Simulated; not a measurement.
## Mg_Li in LiF (Fm-3m), charge −1

How does the lattice of LiF (Fm-3m) respond to Mg_Li at charge −1, and which states lie at the filling edge? The model is a cell of 54 host atoms with 1 Li taken out and 1 Mg put in.

Calculated with an electronic-structure code; plane-wave PAW DFT, PBEsol; relaxation and single points of a defect supercell at fixed charge in a uniform background.

### Step 1. Set-up

The cell holds 54 atoms: 26 Li, 27 F and 1 Mg. Cell: a = 8.499 Å, b = 8.499 Å, c = 8.499 Å, α = 60.0°, β = 60.0°, γ = 60.0°. It derives from LiF (space group Fm-3m). Nearest the centre at fractional (0.667, 0.667, 0.333): Mg51 at 0.00 Å, F28 at 2.00 Å, F34 at 2.00 Å, F32 at 2.00 Å, F44 at 2.00 Å, F46 at 2.00 Å, F50 at 2.00 Å, Li13 at 2.83 Å. The cell carries charge −1.

Known beforehand: the electronic dielectric constant, 2.09, and the static one, 9.46, from a response run on this crystal (DFPT, PBEsol) at that run's own cell.

The cell's shortest repeat is 8.5 Å.

### Step 2. Geometry, PBEsol

Each atom starts 0.05 Å or so off its site in a random direction: a symmetric start keeps its symmetry, and would miss off-centre moves and Jahn–Teller distortions. Forces are taken at one point at (¼, ¼, ¼). The cell holds 1 electron more than the neutral one, with a uniform background that keeps it neutral on the whole.

qm1.relax/input.yaml

```yaml
crystal:
  lattice:
    - [0.0, 6.00988155, 6.00988155]
    - [6.00988155, 0.0, 6.00988155]
    - [6.00988155, 6.00988155, 0.0]
  atoms:
    - { symbol: Li, position: [0.0, 0.0, 0.0] }
    - { symbol: F, position: [0.16666667, 0.16666667, 0.16666667] }
    - { symbol: Li, position: [0.0, 0.0, 0.33333333] }
    - { symbol: F, position: [0.16666667, 0.16666667, 0.5] }
    - { symbol: Li, position: [0.0, 0.0, 0.66666667] }
    - { symbol: F, position: [0.16666667, 0.16666667, 0.83333333] }
    - { symbol: Li, position: [0.0, 0.33333333, 0.0] }
    - { symbol: F, position: [0.16666667, 0.5, 0.16666667] }
    - { symbol: Li, position: [0.0, 0.33333333, 0.33333333] }
    - { symbol: F, position: [0.16666667, 0.5, 0.5] }
    - { symbol: Li, position: [0.0, 0.33333333, 0.66666667] }
    - { symbol: F, position: [0.16666667, 0.5, 0.83333333] }
    - { symbol: Li, position: [0.0, 0.66666667, 0.0] }
    - { symbol: F, position: [0.16666667, 0.83333333, 0.16666667] }
    - { symbol: Li, position: [0.0, 0.66666667, 0.33333333] }
    - { symbol: F, position: [0.16666667, 0.83333333, 0.5] }
    - { symbol: Li, position: [0.0, 0.66666667, 0.66666667] }
    - { symbol: F, position: [0.16666667, 0.83333333, 0.83333333] }
    - { symbol: Li, position: [0.33333333, 0.0, 0.0] }
    - { symbol: F, position: [0.5, 0.16666667, 0.16666667] }
    - { symbol: Li, position: [0.33333333, 0.0, 0.33333333] }
    - { symbol: F, position: [0.5, 0.16666667, 0.5] }
    - { symbol: Li, position: [0.33333333, 0.0, 0.66666667] }
    - { symbol: F, position: [0.5, 0.16666667, 0.83333333] }
    - { symbol: Li, position: [0.33333333, 0.33333333, 0.0] }
    - { symbol: F, position: [0.5, 0.5, 0.16666667] }
    - { symbol: Li, position: [0.33333333, 0.33333333, 0.33333333] }
    - { symbol: F, position: [0.5, 0.5, 0.5] }
    - { symbol: Li, position: [0.33333333, 0.33333333, 0.66666667] }
    - { symbol: F, position: [0.5, 0.5, 0.83333333] }
    - { symbol: Li, position: [0.33333333, 0.66666667, 0.0] }
    - { symbol: F, position: [0.5, 0.83333333, 0.16666667] }
    - { symbol: Li, position: [0.33333333, 0.66666667, 0.33333333] }
    - { symbol: F, position: [0.5, 0.83333333, 0.5] }
    - { symbol: Li, position: [0.33333333, 0.66666667, 0.66666667] }
    - { symbol: F, position: [0.5, 0.83333333, 0.83333333] }
    - { symbol: Li, position: [0.66666667, 0.0, 0.0] }
    - { symbol: F, position: [0.83333333, 0.16666667, 0.16666667] }
    - { symbol: Li, position: [0.66666667, 0.0, 0.33333333] }
    - { symbol: F, position: [0.83333333, 0.16666667, 0.5] }
    - { symbol: Li, position: [0.66666667, 0.0, 0.66666667] }
    - { symbol: F, position: [0.83333333, 0.16666667, 0.83333333] }
    - { symbol: Li, position: [0.66666667, 0.33333333, 0.0] }
    - { symbol: F, position: [0.83333333, 0.5, 0.16666667] }
    - { symbol: Li, position: [0.66666667, 0.33333333, 0.33333333] }
    - { symbol: F, position: [0.83333333, 0.5, 0.5] }
    - { symbol: Li, position: [0.66666667, 0.33333333, 0.66666667] }
    - { symbol: F, position: [0.83333333, 0.5, 0.83333333] }
    - { symbol: Li, position: [0.66666667, 0.66666667, 0.0] }
    - { symbol: F, position: [0.83333333, 0.83333333, 0.16666667] }
    - { symbol: Mg, position: [0.66666667, 0.66666667, 0.33333333] }
    - { symbol: F, position: [0.83333333, 0.83333333, 0.5] }
    - { symbol: Li, position: [0.66666667, 0.66666667, 0.66666667] }
    - { symbol: F, position: [0.83333333, 0.83333333, 0.83333333] }
  host:
    repeats: [3, 3, 3]
    atoms:
      - { symbol: Li, position: [0.0, 0.0, 0.0] }
      - { symbol: F, position: [0.5, 0.5, 0.5] }
total_charge: -1
basis:
  ecutwfc: 420
  xc_grid: 2
hamiltonian:
  xc: pbesol
  pseudopotentials: { kind: paw, paw: { folder: soft_1 }, xc_functional: pbe }
kpoints:
  mp_grid: { grid: [1, 1, 1], shift: [0.25, 0.25, 0.25] }
scf:
  occupations: { method: fixed }
  max_iter: 80
output:
  forces: true
  charged_corrections:
    epsilon: 2.09
    static_epsilon: 9.46
    defect_position: [0.666667, 0.666667, 0.333333]
relax:
  f_tol: 0.02
  max_steps: 80
  random_displacement: { amplitude: 0.05, seed: 6235 }
checkpoint:
  write: "../qm1.relax.run"
  compress: false
  write_wavefunctions: true
  write_every: 100000
```

On the command line:

```console
> dft run input.yaml --threads 4 --pin off --max-ram 7536MiB --backend cpu --events-out ev --progress --plain --runs-dir out
```

Numbers of over 12 decimals in the logs are rounded to 6 here.

What it wrote:

```text
[... repeated set-up lines and file paths are left out, and long positions are rounded to six places ...]
Engine: dft, aarch64-unknown-linux-gnu
Pseudopotentials: kind: paw
Pseudopotential: Li, paw, valence charge 3, recommended cutoff 420 eV (normal), soft_1/Li.paw
Pseudopotential: F, paw, valence charge 7, recommended cutoff 420 eV (normal), soft_1/F.paw
Pseudopotential: Mg, paw, valence charge 10, recommended cutoff 420 eV (normal), soft_1/Mg.paw
Functional definition: PBEsol
  exchange = pbesol_x
  correlation = pbesol_c
Crystal: 54 atoms, lattice volume = 434.138 Å³
Basis set: ecut = 420 eV, 8441 PW (Γ), exchange–correlation on 120×120×120 points (8 copies of the dense FFT grid, shifted against one another)
Bands: 193, of which v1, the nominal top of the filled ones, is band 139 counted from 1 (138 counted from 0)
Symmetry: 1 space group operations
k-points: 1
Non-local potential: Li, projectors of the file, l = 0: 3, l = 1: 2, l = 2: 1
Non-local potential: F, projectors of the file, l = 0: 2, l = 1: 2, l = 2: 1
Non-local potential: Mg, projectors of the file, l = 0: 3, l = 1: 2, l = 2: 1
PAW form: soft (Blöchl's): semilocal exchange-correlation on the pseudo side does not see the compensation charge
PAW frozen core: F, regenerated for the run's functional, and the local potential with it (the file was generated under x = pbe(κ = 0.804, μ = 0.219515), c = pbe(β = 0.066725))
PAW frozen core: Mg, regenerated for the run's functional, and the local potential with it (the file was generated under x = pbe(κ = 0.804, μ = 0.219515), c = pbe(β = 0.066725))
PAW one-centre angular grid: Li, 110 points (default); XC on 64 Gauss nodes
PAW one-centre angular grid: F, 110 points (default); XC on 64 Gauss nodes
PAW one-centre angular grid: Mg, 110 points (default); XC on 64 Gauss nodes
Initial density: superposition of atomic densities (chi_scale 0.1, normalization cell, long waves kept (reshape's long-wave potential 0.42 eV rms))
Initial wavefunctions: pseudopotential atomic-orbital guess
Functional: x = pbesol(κ = 0.804, μ = 0.123457), c = pbesol(β = 0.046)
SCF iter   1: F=—  HF=-28873.958714 eV  |F-HF|=—  |Δ(HF+E_count)|=         —  Δρ=8.31e-2  dr2=2.32e1  ethr=3.10e-3  ⟨swp⟩=5.0  Hψ=584  notcnv=0  defer=50
preconditioner: auto → Resta (q_TF=auto, 2.533 Å⁻¹)  ε∞=3.4  [insulator: Δε(μ)=1.790 eV  Ē_g=14.884 eV  n_scr=112 (ndim 8)  ℏωp=22.8 eV  f_vac=0.000  ε∞_Penn≈3.4]
SCF iter   2: F=—  HF=-28871.113059 eV  |F-HF|=—  |Δ(HF+E_count)|=    2.85e0  Δρ=3.76e-2  dr2=4.04e0  ethr=3.10e-3  ⟨swp⟩=4.0  Hψ=355  notcnv=0  defer=48
SCF iter   3: F=—  HF=-28871.322746 eV  |F-HF|=—  |Δ(HF+E_count)|=   2.10e-1  Δρ=1.45e-2  dr2=6.66e-1  ethr=1.45e-3  ⟨swp⟩=2.0  Hψ=318  notcnv=0  defer=49
SCF iter   4: F=—  HF=-28871.326463 eV  |F-HF|=—  |Δ(HF+E_count)|=   3.72e-3  Δρ=2.79e-3  dr2=3.06e-2  ethr=2.39e-4  ⟨swp⟩=3.0  Hψ=290  notcnv=0  defer=51
SCF iter   5: F=—  HF=-28871.334833 eV  |F-HF|=—  |Δ(HF+E_count)|=   8.37e-3  Δρ=8.11e-4  dr2=1.33e-3  ethr=1.10e-5  ⟨swp⟩=2.0  Hψ=288  notcnv=0  defer=52
SCF iter   6: F=—  HF=-28871.336846 eV  |F-HF|=—  |Δ(HF+E_count)|=   2.01e-3  Δρ=4.28e-4  dr2=4.30e-4  ethr=4.78e-7  ⟨swp⟩=2.0  Hψ=304  notcnv=0  defer=52
SCF iter   7: F=—  HF=-28871.336781 eV  |F-HF|=—  |Δ(HF+E_count)|=   6.49e-5  Δρ=8.88e-5  dr2=2.15e-5  ethr=1.55e-7  ⟨swp⟩=2.0  Hψ=256  notcnv=0  defer=52
SCF iter   8: F=-28871.336789 eV  HF=-28871.336789 eV  |F-HF|=5.69e-7  |Δ(HF+E_count)|=   7.70e-6  Δρ=1.65e-5  dr2=1.14e-6  ethr=3.60e-9  ⟨swp⟩=4.0  Hψ=476  notcnv=0
SCF 1 converged in 8 iterations: F = -28871.336789 eV  dr2 = 1.14e-6
  greatest PAW one-centre occupation: 1.000 electrons in one spin orbital (limit 2), on the Li atom at site 38 (counted from 0), in its partial waves of l = 0
relax step   1: F+E_penalty+E_count = -28871.33678910 eV  Δ(F+E_penalty+E_count) = +0.000e0 eV  max|allowed force component| = 9.332e-1 eV/Å  Δτ_max = 0.0000 Å  (8 SCF iters, dr2 threshold 1.00e-5 eV, accepted)
[... the SCF cycles and remarks between the steps are left out from here to the last step ...]
relax step   2: F+E_penalty+E_count = -28871.68249616 eV  Δ(F+E_penalty+E_count) = -3.457e-1 eV  max|allowed force component| = 7.838e-1 eV/Å  Δτ_max = 0.0487 Å  (5 SCF iters, dr2 threshold 5.44e-5 eV, accepted)
relax step   3: F+E_penalty+E_count = -28872.22258196 eV  Δ(F+E_penalty+E_count) = -5.401e-1 eV  max|allowed force component| = 4.387e-1 eV/Å  Δτ_max = 0.1602 Å  (6 SCF iters, dr2 threshold 3.84e-5 eV, accepted)
relax step   4: F+E_penalty+E_count = -28872.33060176 eV  Δ(F+E_penalty+E_count) = -1.080e-1 eV  max|allowed force component| = 4.205e-1 eV/Å  Δτ_max = 0.1744 Å  (6 SCF iters, dr2 threshold 6.03e-5 eV, accepted)
relax step   5: F+E_penalty+E_count = -28872.47308647 eV  Δ(F+E_penalty+E_count) = -1.425e-1 eV  max|allowed force component| = 5.372e-2 eV/Å  Δτ_max = 0.0579 Å  (5 SCF iters, dr2 threshold 5.54e-5 eV, accepted)
SCF iter   1: F=—  HF=-28872.474331 eV  |F-HF|=—  |Δ(HF+E_count)|=         —  Δρ=6.40e-4  dr2=5.42e-4  ethr=3.62e-6  ⟨swp⟩=5.0  Hψ=339  notcnv=0  defer=52
SCF iter   2: F=—  HF=-28872.474453 eV  |F-HF|=—  |Δ(HF+E_count)|=   1.22e-4  Δρ=3.26e-4  dr2=1.35e-4  ethr=1.95e-7  ⟨swp⟩=2.0  Hψ=202  notcnv=0  defer=52
SCF iter   3: F=—  HF=-28872.474537 eV  |F-HF|=—  |Δ(HF+E_count)|=   8.37e-5  Δρ=9.62e-5  dr2=2.31e-5  ethr=4.86e-8  ⟨swp⟩=2.0  Hψ=259  notcnv=0  defer=46
SCF iter   4: F=—  HF=-28872.474815 eV  |F-HF|=—  |Δ(HF+E_count)|=   2.78e-4  Δρ=1.49e-5  dr2=1.14e-6  ethr=8.30e-9  ⟨swp⟩=2.0  Hψ=235  notcnv=0  defer=46
SCF iter   5: F=—  HF=-28872.474815 eV  |F-HF|=—  |Δ(HF+E_count)|=   5.15e-8  Δρ=9.47e-6  dr2=2.44e-7  ethr=4.11e-10  ⟨swp⟩=2.0  Hψ=235  notcnv=0  defer=46
SCF iter   6: F=-28872.474815 eV  HF=-28872.474815 eV  |F-HF|=5.68e-9  |Δ(HF+E_count)|=   5.34e-8  Δρ=2.39e-6  dr2=2.03e-8  ethr=3.60e-11  ⟨swp⟩=4.0  Hψ=468  notcnv=0
SCF 6 converged in 6 iterations: F = -28872.474815 eV  dr2 = 2.03e-8
relax step   6: F+E_penalty+E_count = -28872.47481504 eV  Δ(F+E_penalty+E_count) = -1.729e-3 eV  max|allowed force component| = 8.972e-3 eV/Å  Δτ_max = 0.0061 Å  (6 SCF iters, accepted)
NSCF: frozen V_eff on 1 k-points
the band table was solved once a step of the walk had ended and its energy, with any forces and stress, was formed, with the checks that follow a solve (913 applications of the Hamiltonian). They found nothing against the state; [...]
SCF converged after 6 iterations
Free energy (F): -28872.474815 eV
Harris-Foulkes:  -28872.474815 eV  (|F-HF|=5.68e-9)
Internal energy: -28872.474815 eV  (E = F + TS)
E sigma→0 (E₀):  -28872.474815 eV
Fermi energy:    8.890696 eV
--- Per-component energies (eV) ---
  E_band       = -3332.428479
  E_kinetic    = 5904.049027
  E_local      = -18822.517404  (includes V_loc(G=0)·N_el)
  E_nonlocal   = 2061.690243
  E_hartree    = 6500.273081
  E_xc         = -2346.875200
  E_vxc        = -3032.499692  (∫ρ·V_xc dr)
  E_paw        = -6235.121686  (= ΣΔE_a)
  E_vpaw       = -2443.715326  (= ΣTr[D̂ρ^β])
  E_aug_tail   = 0.026528  (compensation charges beyond the density's cutoff)
  E_ewald      = -15935.204218
  E_core_change = 1.204814  (= ΣΔE_core)
  E_smearing   = -0.000000  (= −TS)
  E_closure    = 0.000000  (closes the sum)
  E_deformation_potential = -15.964773  (in the stress; not in F)
  Σ components = -28872.474815   (vs F -28872.474815, Δ=0.00e0)
--- Forces (eV/Å), atoms counted from 1 ---
  atom   1  Li     0.00229540     0.00363739    -0.00465353
  atom   2  F      0.00496792     0.00362298     0.00186948
  [... 25 atoms left out ...]
  atom  28  F      0.00032246    -0.00273286    -0.00639200
  [... 3 atoms left out ...]
  atom  32  F     -0.00249785    -0.00475297    -0.00413047
  [... 1 atom left out ...]
  atom  34  F      0.00746369     0.00022068     0.00223200
  atom  35  Li     0.00003638    -0.00053674    -0.00647878
  [... 8 atoms left out ...]
  atom  44  F     -0.00050481     0.00100198    -0.00277127
  [... 1 atom left out ...]
  atom  46  F     -0.00123278     0.00092358     0.00066671
  atom  47  Li    -0.00041012     0.00485985     0.00053086
  [... 2 atoms left out ...]
  atom  50  F     -0.00145130    -0.00220959     0.00380602
  atom  51  Mg     0.00027111     0.00706261    -0.00046733
  [... 1 atom left out ...]
  atom  53  Li    -0.00348745    -0.00028353    -0.00124931
  [... 1 atom left out ...]
  max |Σ_I F_I| component: 3.90e-5 eV/Å
--- Charged-cell corrections in eV (Makov–Payne, q = -1.000 e, ε = 9.460) ---
  F (periodic)     = -28872.474815  (uncorrected; the corrections below are reported, never added to it)
  E_corr1          = +0.290309  (monopole, q²α_M/2εL)
  F Makov-Payne    = -28872.184506  (F + E_corr1; no measured alignment; for a localised charge, not one spread in a band: unchecked)
  no potential alignment in this run, which stands beside a crystal: run the host's input off dft write-host-input, and read the two finished runs by dft place-levels (neither reads a slab, a wire or a sheet, whose cell leaves a vacuum)
--- Band table (eV) ---
  k-point 0: bands = ["-67.7580", "-39.0044", "-38.9963", "-38.9797", [... 185 left out ...] "18.6961", "19.0589", "19.2108", "19.2146"]
--- Relaxed structure (6 steps of the walk, 6 accepted, 0 SCFs on fresh bases) ---
  F+E_penalty+E_count = -28872.47481504 eV   max|allowed force component| = 8.972e-3 eV/Å
  atoms:
    - { symbol: Li, position: [0.004099, 0.004867, -0.004022] }
    - { symbol: F, position: [0.166228, 0.166615, 0.166707] }
    [... 25 atoms left out ...]
    - { symbol: F, position: [0.477411, 0.477398, 0.522630] }
    [... 3 atoms left out ...]
    - { symbol: F, position: [0.477182, 0.855649, 0.144514] }
    [... 1 atom left out ...]
    - { symbol: F, position: [0.477279, 0.855894, 0.523554] }
    - { symbol: Li, position: [0.329543, 0.667061, 0.670703] }
    [... 8 atoms left out ...]
    - { symbol: F, position: [0.855072, 0.477524, 0.144661] }
    [... 1 atom left out ...]
    - { symbol: F, position: [0.855407, 0.477845, 0.523264] }
    - { symbol: Li, position: [0.666255, 0.329878, 0.670775] }
    [... 2 atoms left out ...]
    - { symbol: F, position: [0.855831, 0.855838, 0.145183] }
    - { symbol: Mg, position: [0.666276, 0.666701, 0.333650] }
    [... 1 atom left out ...]
    - { symbol: Li, position: [0.666284, 0.666881, 0.670381] }
    [... 1 atom left out ...]
```

Wall time 22 s (4 threads of Arm Neoverse V1, shared host); peak memory 0.82 GiB; 77 s of CPU time.

Step by step:

```
step  energy less that of the first step (eV)  largest force component (eV/Å)
   1                                   0.0000                          0.9332
   2                                  -0.3457                          0.7838
   3                                  -0.8858                          0.4387
   4                                  -0.9938                          0.4205
   5                                  -1.1363                          0.0537
   6                                  -1.1380                          0.0090
```

The atoms that moved most (Å, from the sites as typed, ahead of the random displacement, the mean shift of all atoms taken out):

```
atom      dx      dy      dz  length
 F34   0.273   0.004   0.001   0.273
 F50   0.002   0.005   0.272   0.272
 F32  -0.003  -0.272  -0.001   0.272
 F44  -0.272  -0.003  -0.003   0.272
 F46   0.002   0.271   0.001   0.271
 F28  -0.004  -0.001  -0.270   0.270
Li23   0.057   0.000   0.004   0.057
Li11   0.002   0.055   0.002   0.055
```

The largest force component ends at 0.0090 eV/Å, within the tolerance of 0.02 eV/Å. The energy fell by 1.14 eV, counted from the randomly displaced start.

Neighbours of Mg51 at the end:

```
atom  distance (Å)
 F44         2.273
 F28         2.273
 F32         2.273
 F50         2.276
 F46         2.276
 F34         2.278
Li49         2.859
Li33         2.859
Li45         2.860
Li39         2.861
Li15         2.861
Li21         2.862
Li37         2.863
Li13         2.863
Li53         2.863
Li35         2.863
```

[end of part 1 of 2]

[Logs are printed without paths, hosts, clocks, repeated set-up lines and the standing remarks that a program may print on its own settings, such as how far it seeks lower states.]

[Hosts, paths, dates, database ids (printed as entryN), source tags and the programs' standing remarks are cut or masked in the printed files.]

[A defect's name tells the site on which it was built; relaxed atoms can leave that site.]

[For some hosts the program warned that the k-mesh of the response run may be too coarse for force constants and the static dielectric constant; such warnings are not shown here.]
